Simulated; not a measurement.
# SnS2 (Berndtite-2T, P-3m1): phonons up a ladder of methods, part 2 of 2

Aim: how much do the phonons of SnS2 (Berndtite-2T, P-3m1) hang on the functional and the potentials, and what does each cost?

DFT PBEsol, scalar-relativistic, plane waves, PAW; PAW set soft_1 (the session's first sound run).

So far, highest optical mode at the zone centre (no LO-TO term) (cm⁻¹): step 4 (a first phonon run, PBEsol, PAW; PAW set soft_1) 339; step 6 (k-mesh 12×12×6, PBEsol, PAW; PAW set soft_1) 339; step 8 (LDA, PAW; PAW set soft_1, cell volume -7.0 %, k-mesh 12×12×6) 336.

The database entry behind the starting cell differs from later determinations by our own check (c about 0.5 % short), so it need not match the best structure at ambient conditions.

In doubt: the program warns that the response may not be converged on this k-mesh (steps 6, 8, 12), which bears on the force constants and all frequencies.

**9. Relaxation at the next level, k-mesh 12×12×6, level PBE, PAW; PAW set soft 1**

PBE is the common GGA; it tends to give cells a little large. The cell is relaxed at this level first, starting from the base cell; the level goes from PBEsol, PAW; PAW set soft_1 to PBE, PAW; PAW set soft_1.

This step: DFT PBE, scalar-relativistic, plane waves, PAW; PAW set soft_1.

input.yaml

```yaml
crystal:
  lattice:
    - [3.6511339377, 0.0, 0.0]
    - [-1.8255669688, 3.1619747427, 0.0]
    - [0.0, 0.0, 6.0675352681]
  atoms:
    - { symbol: Sn, position: [0.0, 0.0, 0.0] }
    - { symbol: S, position: [0.3333333333, 0.6666666667, 0.2429093971] }
    - { symbol: S, position: [0.6666666667, 0.3333333333, 0.7570906029] }
kpoints:
  mp_grid: { grid: [12, 12, 6] }
hamiltonian:
  xc: pbe
  pseudopotentials: { kind: paw, paw: { folder: soft_1 } }
scf:
  occupations: { method: fixed }
output:
  forces: true
  stress: true
  eigenvalues: true
relax:
  adjacent_minimum: "off"
  f_tol: 0.001
  max_steps: 60
  cell: { stress_tol: 0.01 }
```

Command:

```sh
dft run input.yaml --threads 4 --pin off --max-ram 16384MiB --backend cpu --events-out ev --progress --plain --runs-dir out
```

Elapsed: 15 s, on 4 threads of Intel Xeon 6975P-C (Granite Rapids), shared host; peak memory 0.5 GiB.

The steps of the relaxation:

```csv
step,energy less that of the first step (eV),largest force component (eV/Å),pressure (GPa),volume (Å³)
1,0.0000,0.1722,2.92,70.05
2,-0.0180,0.1676,-0.48,76.94
3,-0.0356,0.0416,-0.23,75.55
4,-0.0393,0.0141,0.14,76.08
5,-0.0416,0.0325,0.02,77.24
6,-0.0439,0.0260,0.14,79.69
7,-0.0441,0.0038,0.02,80.35
8,-0.0441,0.0003,0.00,80.52
9*,-0.0460,0.0002,0.03,80.52
10,-0.0463,0.0084,0.04,81.72
11,-0.0464,0.0002,0.03,82.61
12,-0.0464,0.0003,0.00,82.75
13,-0.0464,0.0008,0.00,82.96
14,-0.0463,0.0002,0.00,82.99
15*,-0.0465,0.0002,0.00,82.99
```

Relaxation steps marked * repeat the geometry before them on a plane-wave basis chosen anew for their cell, so energy and pressure can jump there.

Forces are held to the 12 operations that the run works with; a distortion that breaks them can't arise in this run.

```
     cell as run  before  after   change
           a (Å)   3.651  3.703   +1.4 %
           b (Å)   3.651  3.703   +1.4 %
           c (Å)   6.068  6.990  +15.2 %
volume (Å³/atom)   23.35  27.66  +18.5 %
```

The atoms that moved most (Å, as changes of fractional coordinates times the final cell):

| atom | dx | dy | dz | length |
| --- | --- | --- | --- | --- |
| S3 | 0.000 | 0.000 | 0.220 | 0.220 |
| S2 | 0.000 | 0.000 | -0.220 | 0.220 |

The relaxed structure:

```cif
data_structure
_symmetry_space_group_name_H-M 'P 1'
_symmetry_Int_Tables_number 1
_cell_length_a 3.7026
_cell_length_b 3.7026
_cell_length_c 6.9899
_cell_angle_alpha 90.000
_cell_angle_beta 90.000
_cell_angle_gamma 120.000
_cell_volume 82.99
loop_
_atom_site_label
_atom_site_type_symbol
_atom_site_fract_x
_atom_site_fract_y
_atom_site_fract_z
_atom_site_occupancy
Sn1 Sn 0.00000 0.00000 0.00000 1
S2 S 0.33333 0.66667 0.21148 1
S3 S 0.66667 0.33333 0.78852 1
```

The volume is 27.66 Å³/atom, +18.5 % against the base level.

**10. Phonons at this level, k-mesh 12×12×6, task phonons by linear response (run 3)**

input.yaml, the sections that differ from step 9:

```yaml
crystal:
  lattice:
    - [3.7025668028, 0.0, 0.0]
    - [-1.8512834014, 3.2065169104, 0.0]
    - [0.0, 0.0, 6.9898604549]
  atoms:
    - { symbol: Sn, position: [0.0, 0.0, 0.0] }
    - { symbol: S, position: [0.3333333333, 0.6666666667, 0.2114796315] }
    - { symbol: S, position: [0.6666666667, 0.3333333333, 0.7885203685] }
output:
  eigenvalues: true
phonons:
  method: dfpt
  dielectric: true
  rigid_motions: translations
  raman: true
# kpoints, hamiltonian, scf: as in step 9
# relax: removed
```

Elapsed: 3.2 min, on 4 threads; peak memory 2.9 GiB.

The highest optical mode at the zone centre (no LO-TO term) is 334.4 cm⁻¹, -4.6 cm⁻¹ against the base run, at a volume +18.5 % from the base. Acoustic zeros apart, the lowest mode solved is real, 188 cm⁻¹.

**11. Relaxation at the next level, k-mesh 12×12×6, level PBE+D3(BJ), PAW; PAW set soft 1**

PBE is the common GGA; it tends to give cells a little large. A dispersion correction is added, which pulls weakly bound parts together and so changes the cell and the soft modes. The cell is relaxed at this level first, starting from the base cell; the level goes from PBEsol, PAW; PAW set soft_1 to PBE+D3(BJ), PAW; PAW set soft_1. More than one thing changes, so a shift can't be laid on one alone.

This step: DFT PBE+D3(BJ), scalar-relativistic, plane waves, PAW; PAW set soft_1.

input.yaml

```yaml
crystal:
  lattice:
    - [3.6511339377, 0.0, 0.0]
    - [-1.8255669688, 3.1619747427, 0.0]
    - [0.0, 0.0, 6.0675352681]
  atoms:
    - { symbol: Sn, position: [0.0, 0.0, 0.0] }
    - { symbol: S, position: [0.3333333333, 0.6666666667, 0.2429093971] }
    - { symbol: S, position: [0.6666666667, 0.3333333333, 0.7570906029] }
kpoints:
  mp_grid: { grid: [12, 12, 6] }
hamiltonian:
  xc: pbe
  dispersion: d3bj
  pseudopotentials: { kind: paw, paw: { folder: soft_1 } }
scf:
  occupations: { method: fixed }
output:
  forces: true
  stress: true
  eigenvalues: true
relax:
  adjacent_minimum: "off"
  f_tol: 0.001
  max_steps: 60
  cell: { stress_tol: 0.01 }
```

It took 6.1 s on 4 threads; peak memory 0.49 GiB.

Step by step:

| step | energy less that of the first step (eV) | largest force component (eV/Å) | pressure (GPa) | volume (Å³) |
| --- | --- | --- | --- | --- |
| 1 | 0.0000 | 0.1801 | 0.64 | 70.05 |
| 2 | -0.0049 | 0.2303 | -0.57 | 68.27 |
| 3 | -0.0117 | 0.0583 | -0.30 | 68.46 |
| 4 | -0.0130 | 0.0001 | -0.03 | 67.87 |
| 5 | -0.0131 | 0.0012 | 0.00 | 67.71 |
| 6 | -0.0131 | 0.0000 | 0.00 | 67.71 |
| 7* | -0.0129 | 0.0000 | 0.00 | 67.71 |

Relaxation steps marked * repeat the geometry before them on a plane-wave basis chosen anew for their cell, so energy and pressure can jump there.

Forces are held to the 12 operations that the run works with; a distortion that breaks them can't arise in this run.

| conventional cell, symmetrised | before | after | change |
| --- | --- | --- | --- |
| a (Å) | 3.651 | 3.669 | +0.5 % |
| b (Å) | 3.651 | 3.669 | +0.5 % |
| c (Å) | 6.068 | 5.807 | -4.3 % |
| volume (Å³/atom) | 23.35 | 22.57 | -3.3 % |

The atoms that moved most (Å, as changes of fractional coordinates times the final cell):

```
atom     dx     dy      dz  length
  S3  0.000  0.000  -0.068   0.068
  S2  0.000  0.000   0.068   0.068
```

Final coordinates:

```cif
data_structure
_symmetry_space_group_name_H-M 'P 1'
_symmetry_Int_Tables_number 1
_cell_length_a 3.6694
_cell_length_b 3.6694
_cell_length_c 5.8069
_cell_angle_alpha 90.000
_cell_angle_beta 90.000
_cell_angle_gamma 120.000
_cell_volume 67.71
loop_
_atom_site_label
_atom_site_type_symbol
_atom_site_fract_x
_atom_site_fract_y
_atom_site_fract_z
_atom_site_occupancy
Sn1 Sn 0.00000 0.00000 0.00000 1
S2 S 0.33333 0.66667 0.25458 1
S3 S 0.66667 0.33333 0.74542 1
```

The volume is 22.57 Å³/atom, -3.3 % against the base level.

**12. Phonons at this level, k-mesh 12×12×6, task phonons by linear response (run 4)**

input.yaml, the sections that differ from step 11:

```yaml
crystal:
  lattice:
    - [3.6694457027, 0.0, 0.0]
    - [-1.8347228513, 3.1778331963, 0.0]
    - [0.0, 0.0, 5.8068846673]
  atoms:
    - { symbol: Sn, position: [0.0, 0.0, 0.0] }
    - { symbol: S, position: [0.3333333333, 0.6666666667, 0.2545819102] }
    - { symbol: S, position: [0.6666666667, 0.3333333333, 0.7454180898] }
output:
  eigenvalues: true
phonons:
  method: dfpt
  dielectric: true
  rigid_motions: translations
  raman: true
# kpoints, hamiltonian, scf: as in step 11
# relax: removed
```

Wall time 2.9 min (4 threads); peak memory 2.7 GiB.

The highest optical mode at the zone centre (no LO-TO term) is 333.3 cm⁻¹, -5.7 cm⁻¹ against the base run, at a volume -3.3 % from the base. Acoustic zeros apart, the lowest mode solved is real, 201 cm⁻¹.

The log warns of the k mesh: “the force constants stand on the 12×12×6 k-mesh, whose period is 12.15 times the interband length at k = (0.0000, 0.0000, 0.0000), direct gap 1.699 eV, under 14: take them and everything formed from them as unconverged”.

**13. Relaxation at the next level, k-mesh 6×6×4, level HSE06, PAW; PAW set soft 1**

A screened hybrid mixes in a quarter of short-range exact exchange, which tends to open gaps and stiffen bonds; exact exchange is dear, so it runs on a coarser k mesh. The cell is relaxed at this level first, starting from the base cell; the level goes from PBEsol, PAW; PAW set soft_1 to HSE06, PAW; PAW set soft_1, with a 6×6×4 k mesh.

This step: DFT HSE06, scalar-relativistic, plane waves, PAW; PAW set soft_1.

input.yaml

```yaml
crystal:
  lattice:
    - [3.6511339377, 0.0, 0.0]
    - [-1.8255669688, 3.1619747427, 0.0]
    - [0.0, 0.0, 6.0675352681]
  atoms:
    - { symbol: Sn, position: [0.0, 0.0, 0.0] }
    - { symbol: S, position: [0.3333333333, 0.6666666667, 0.2429093971] }
    - { symbol: S, position: [0.6666666667, 0.3333333333, 0.7570906029] }
kpoints:
  mp_grid: { grid: [6, 6, 4] }
hamiltonian:
  xc: hse06
  pseudopotentials: { kind: paw, paw: { folder: soft_1 } }
scf:
  occupations: { method: fixed }
output:
  forces: true
  stress: true
  eigenvalues: true
relax:
  adjacent_minimum: "off"
  f_tol: 0.001
  max_steps: 60
  cell: { stress_tol: 0.01 }
```

The job ended after 2 min (4 threads; peak memory 2 GiB).

The steps of the relaxation:

```
step  energy less that of the first step (eV)  largest force component (eV/Å)  pressure (GPa)  volume (Å³)
   1                                   0.0000                          0.3147           -0.24        70.05
   2                                   0.0476                          0.7242            1.26        75.57
   3                                  -0.0178                          0.0069            0.14        72.20
   4                                  -0.0230                          0.0552            0.26        73.71
   5                                  -0.0272                          0.0409           -0.24        76.14
   6                                  -0.0281                          0.0144            0.11        77.21
   7                                  -0.0281                          0.0057            0.04        77.67
   8                                  -0.0281                          0.0002            0.00        77.88
  9*                                  -0.0302                          0.0001            0.03        77.88
  10                                  -0.0303                          0.0051            0.02        78.79
  11                                  -0.0303                          0.0119           -0.04        79.03
  12                                  -0.0303                          0.0000            0.00        79.19
  13                                  -0.0302                          0.0009            0.00        79.52
  14                                  -0.0302                          0.0001            0.00        79.56
 15*                                  -0.0305                          0.0002            0.00        79.56
```

Relaxation steps marked * repeat the geometry before them on a plane-wave basis chosen anew for their cell, so energy and pressure can jump there. Relaxation step 2 was tried and not accepted.

Forces are held to the 12 operations that the run works with; a distortion that breaks them can't arise in this run.

```
     cell as run  before  after   change
           a (Å)   3.651  3.662   +0.3 %
           b (Å)   3.651  3.662   +0.3 %
           c (Å)   6.068  6.850  +12.9 %
volume (Å³/atom)   23.35  26.52  +13.6 %
```

The atoms that moved most (Å, as changes of fractional coordinates times the final cell):

```csv
atom,dx,dy,dz,length
S2,0.000,0.000,-0.215,0.215
S3,0.000,0.000,0.215,0.215
```

Final coordinates:

```cif
data_structure
_symmetry_space_group_name_H-M 'P 1'
_symmetry_Int_Tables_number 1
_cell_length_a 3.6621
_cell_length_b 3.6621
_cell_length_c 6.8504
_cell_angle_alpha 90.000
_cell_angle_beta 90.000
_cell_angle_gamma 120.000
_cell_volume 79.56
loop_
_atom_site_label
_atom_site_type_symbol
_atom_site_fract_x
_atom_site_fract_y
_atom_site_fract_z
_atom_site_occupancy
Sn1 Sn 0.00000 0.00000 0.00000 1
S2 S 0.33333 0.66667 0.21156 1
S3 S 0.66667 0.33333 0.78844 1
```

A gap read on the k-mesh alone can miss the band edges.

The volume is 26.52 Å³/atom, +13.6 % against the base level.

**14. Phonons at this level, k-mesh 6×6×4, task phonons by finite displacements**

Phonons at this level's own cell. They come from finite displacements.

input.yaml, the sections that differ from step 13:

```yaml
crystal:
  lattice:
    - [3.6620729242, 0.0, 0.0]
    - [-1.8310364621, 3.1714481829, 0.0]
    - [0.0, 0.0, 6.8503659159]
  atoms:
    - { symbol: Sn, position: [0.0, 0.0, 0.0] }
    - { symbol: S, position: [0.3333333333, 0.6666666667, 0.2115625981] }
    - { symbol: S, position: [0.6666666667, 0.3333333333, 0.7884374019] }
output:
  eigenvalues: true
phonons:
  method: fd
  supercell: [1, 1, 1]
# kpoints, hamiltonian, scf: as in step 13
# relax: removed
```

The job ended after 49 s (4 threads; peak memory 2.5 GiB; 3 min of CPU time).

The highest optical mode at the zone centre (no LO-TO term) is 355.7 cm⁻¹, +16.7 cm⁻¹ against the base run, at a volume +13.6 % from the base. Acoustic zeros apart, the lowest mode solved is real, 199 cm⁻¹.

**15. Side by side**

Times are for 4 threads of Intel Xeon 6975P-C (Granite Rapids), shared host. Results by setting:

| no. | level | highest optical mode at the zone centre (no LO-TO term) (cm⁻¹) | volume per atom (Å³) | lowest optical zone-centre mode (cm⁻¹) | time | memory (GiB) |
| --- | --- | --- | --- | --- | --- | --- |
| 1 | PBEsol, PAW; PAW set soft_1 | 339.0 | 23.35 | 200.1 | 2.9 min | 2.7 |
| 2 | LDA, PAW; PAW set soft_1 | 336.1 | 21.71 | 206.0 | 52 s | 1.9 |
| 3 | PBE, PAW; PAW set soft_1 | 334.4 | 27.66 | 187.8 | 3.2 min | 2.9 |
| 4 | PBE+D3(BJ), PAW; PAW set soft_1 | 333.3 | 22.57 | 201.4 | 2.9 min | 2.7 |
| 5 | HSE06, PAW; PAW set soft_1 | 355.7 | 26.52 | 199.4 | 49 s | 2.5 |

**16. Outcome**

| Property | Result |
| --- | --- |
| highest optical mode at the zone centre (no LO-TO term), PBEsol, PAW; PAW set soft_1 | 339 cm⁻¹ |
| highest optical mode at the zone centre (no LO-TO term), LDA, PAW; PAW set soft_1 | 336 cm⁻¹ |
| highest optical mode at the zone centre (no LO-TO term), PBE, PAW; PAW set soft_1 | 334 cm⁻¹ |
| highest optical mode at the zone centre (no LO-TO term), PBE+D3(BJ), PAW; PAW set soft_1 | 333 cm⁻¹ |
| highest optical mode at the zone centre (no LO-TO term), HSE06, PAW; PAW set soft_1 | 356 cm⁻¹ |

What this shows: Across the rungs the highest optical mode at the zone centre (no LO-TO term) spans 333 cm⁻¹ (PBE+D3(BJ), PAW; PAW set soft_1) to 356 cm⁻¹ (HSE06, PAW; PAW set soft_1), a spread of 6.6 % of the base value, while the cell spans 21.71 (LDA, PAW; PAW set soft_1) to 27.66 Å³/atom (PBE, PAW; PAW set soft_1). The phonon runs cost from 3 min (HSE06, PAW; PAW set soft_1) to 12 min (PBE, PAW; PAW set soft_1) of CPU time. The rungs differ in method, mesh or in what they compute (field response, Raman tensors), so these times are not like for like. The lowest optical mode at Γ spans 188 cm⁻¹ (PBE, PAW; PAW set soft_1) to 206 cm⁻¹ (LDA, PAW; PAW set soft_1). Each level has its own relaxed cell, and hybrids run on coarser k meshes. With the field response the log warns that the k mesh is coarse for the force constants too, so the frequencies may not be converged. Spin-orbit coupling is left out, which can matter for the heavy elements here. The PAW files were made for PBE and serve the other functionals too. In the phonons the program treats the change of the C6 weights of the dispersion term with coordination only in part. These are harmonic frequencies at zero temperature: anharmonic shifts, linewidths and thermal expansion are left out.

Comparison with the measured values:

| quantity | measured | PBE, PAW; PAW set soft_1 | HSE06, PAW; PAW set soft_1 |
| --- | --- | --- | --- |
| Raman mode, Eg, bulk (cm⁻¹) | 205.5 | 188 (-8.6 %) | 199 (-3.0 %) |
| Raman mode, A1g, bulk (cm⁻¹) | 315 | 295 (-6.4 %) | 317 (+0.8 %) |

Measured values from arxiv:1807.02214 (2018).

How well it matches: For the Raman mode, of the levels listed nearest comes HSE06, PAW; PAW set soft_1 (-3.0 %) and farthest PBE, PAW; PAW set soft_1 (-8.6 %). For the Raman mode, of the levels listed nearest comes HSE06, PAW; PAW set soft_1 (+0.8 %) and farthest PBE, PAW; PAW set soft_1 (-6.4 %). Zero-point motion and thermal expansion are not in the computed Raman mode.

[Logs are printed without paths, hosts, clocks, repeated set-up lines and the standing remarks that a program may print on its own settings, such as how far it seeks lower states.]

[Hosts, paths, dates, database ids (printed as entryN), source tags and the programs' standing remarks are cut or masked in the printed files.]
